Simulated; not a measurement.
# Gap against volume in BPO4 (I-4) (96 atoms)

The cell holds 96 atoms: 16 B, 16 P and 64 O. Cell: a = 8.636 Å, b = 8.636 Å, c = 13.241 Å, α = 90.0°, β = 90.0°, γ = 90.0°. It derives from BPO4 (I-4), repeated 2×2×2. The starting structure: BPO4, space group I-4, structure from the Crystallography Open Database, 2 x 2 x 2 conventional cells; every coordinate displaced by a Gaussian of 0.01 Å.

Calculated with an electronic-structure code: Kohn-Sham DFT, LDA, PAW (set soft_2), plane waves; cutoff 420 eV, Γ point, fixed occupations. The relaxed cell was scaled evenly and the atoms were relaxed at each volume. The gap is that between the highest filled and the lowest empty Kohn-Sham level on the run's k-points.

```
volume (Å³/atom)  gap (eV)
          9.2586               7.820
          9.6702               7.654
          9.9788               7.547
          10.287               7.442
          10.596                   ?
          10.905               7.180
```

The database entry behind the starting cell is an old determination (1934), so it need not match the best structure at ambient conditions.

Task: Fit a straight line in ln V to the rows given and interpolate to the withheld row.

Worked fit:

A volume deformation potential makes the spacing linear in u = ln(V/V0), with V0 = 10.287 Å³ the relaxed volume; v is the spacing.

```
u = ln(V/V0)  v (eV)
   -0.105362  7.8197
  -0.0618752  7.6538
  -0.0304584  7.5473
           0  7.4418
   0.0582681  7.1804
```

With n = 5: mean u = -0.0278854, mean v = 7.5286, Σ(u − ū)² = 0.015365, Σ(u − ū)(v − v̄) = -0.059276. Slope b = -0.059276 / 0.015365 = -3.8580; intercept a = v̄ − b ū = 7.4210.

At the withheld volume u = 0.02956, and v = a + b u.

Prediction at 10.596: 7.307 eV. The run gave 7.308 eV, so the fit is low by 0.0014 eV (0.019 % of the value).

The slope, -3.86 eV, says that the spacing narrows on expansion. Among the rows given, the largest miss of the fit is at 10.287, by 0.021 eV (3.3 % of the range of the table).

Limits: The table spans 16 % in volume, wide for a linear law. Local or semilocal functionals tend to put gaps under measured ones. Only the Γ point is sampled. The mesh needn't hold the band edges.

Measured cost of this study's runs, whether or not they are used above (LDA, BPO4, 96 atoms, k-mesh 1×1×1, cutoff 420 eV), all on 4 threads of Intel Xeon Platinum 8488C (Sapphire Rapids), shared host:

| run | runs | wall time |
| --- | --- | --- |
| SCF and DOS | 1 | 8.9 s |
| relaxation of atoms | 5 | 21 to 24 s each |

[Logs are printed without paths, hosts, clocks, repeated set-up lines and the standing remarks that a program may print on its own settings, such as how far it seeks lower states.]

[Hosts, paths, dates, database ids (printed as entryN), source tags and the programs' standing remarks are cut or masked in the printed files.]
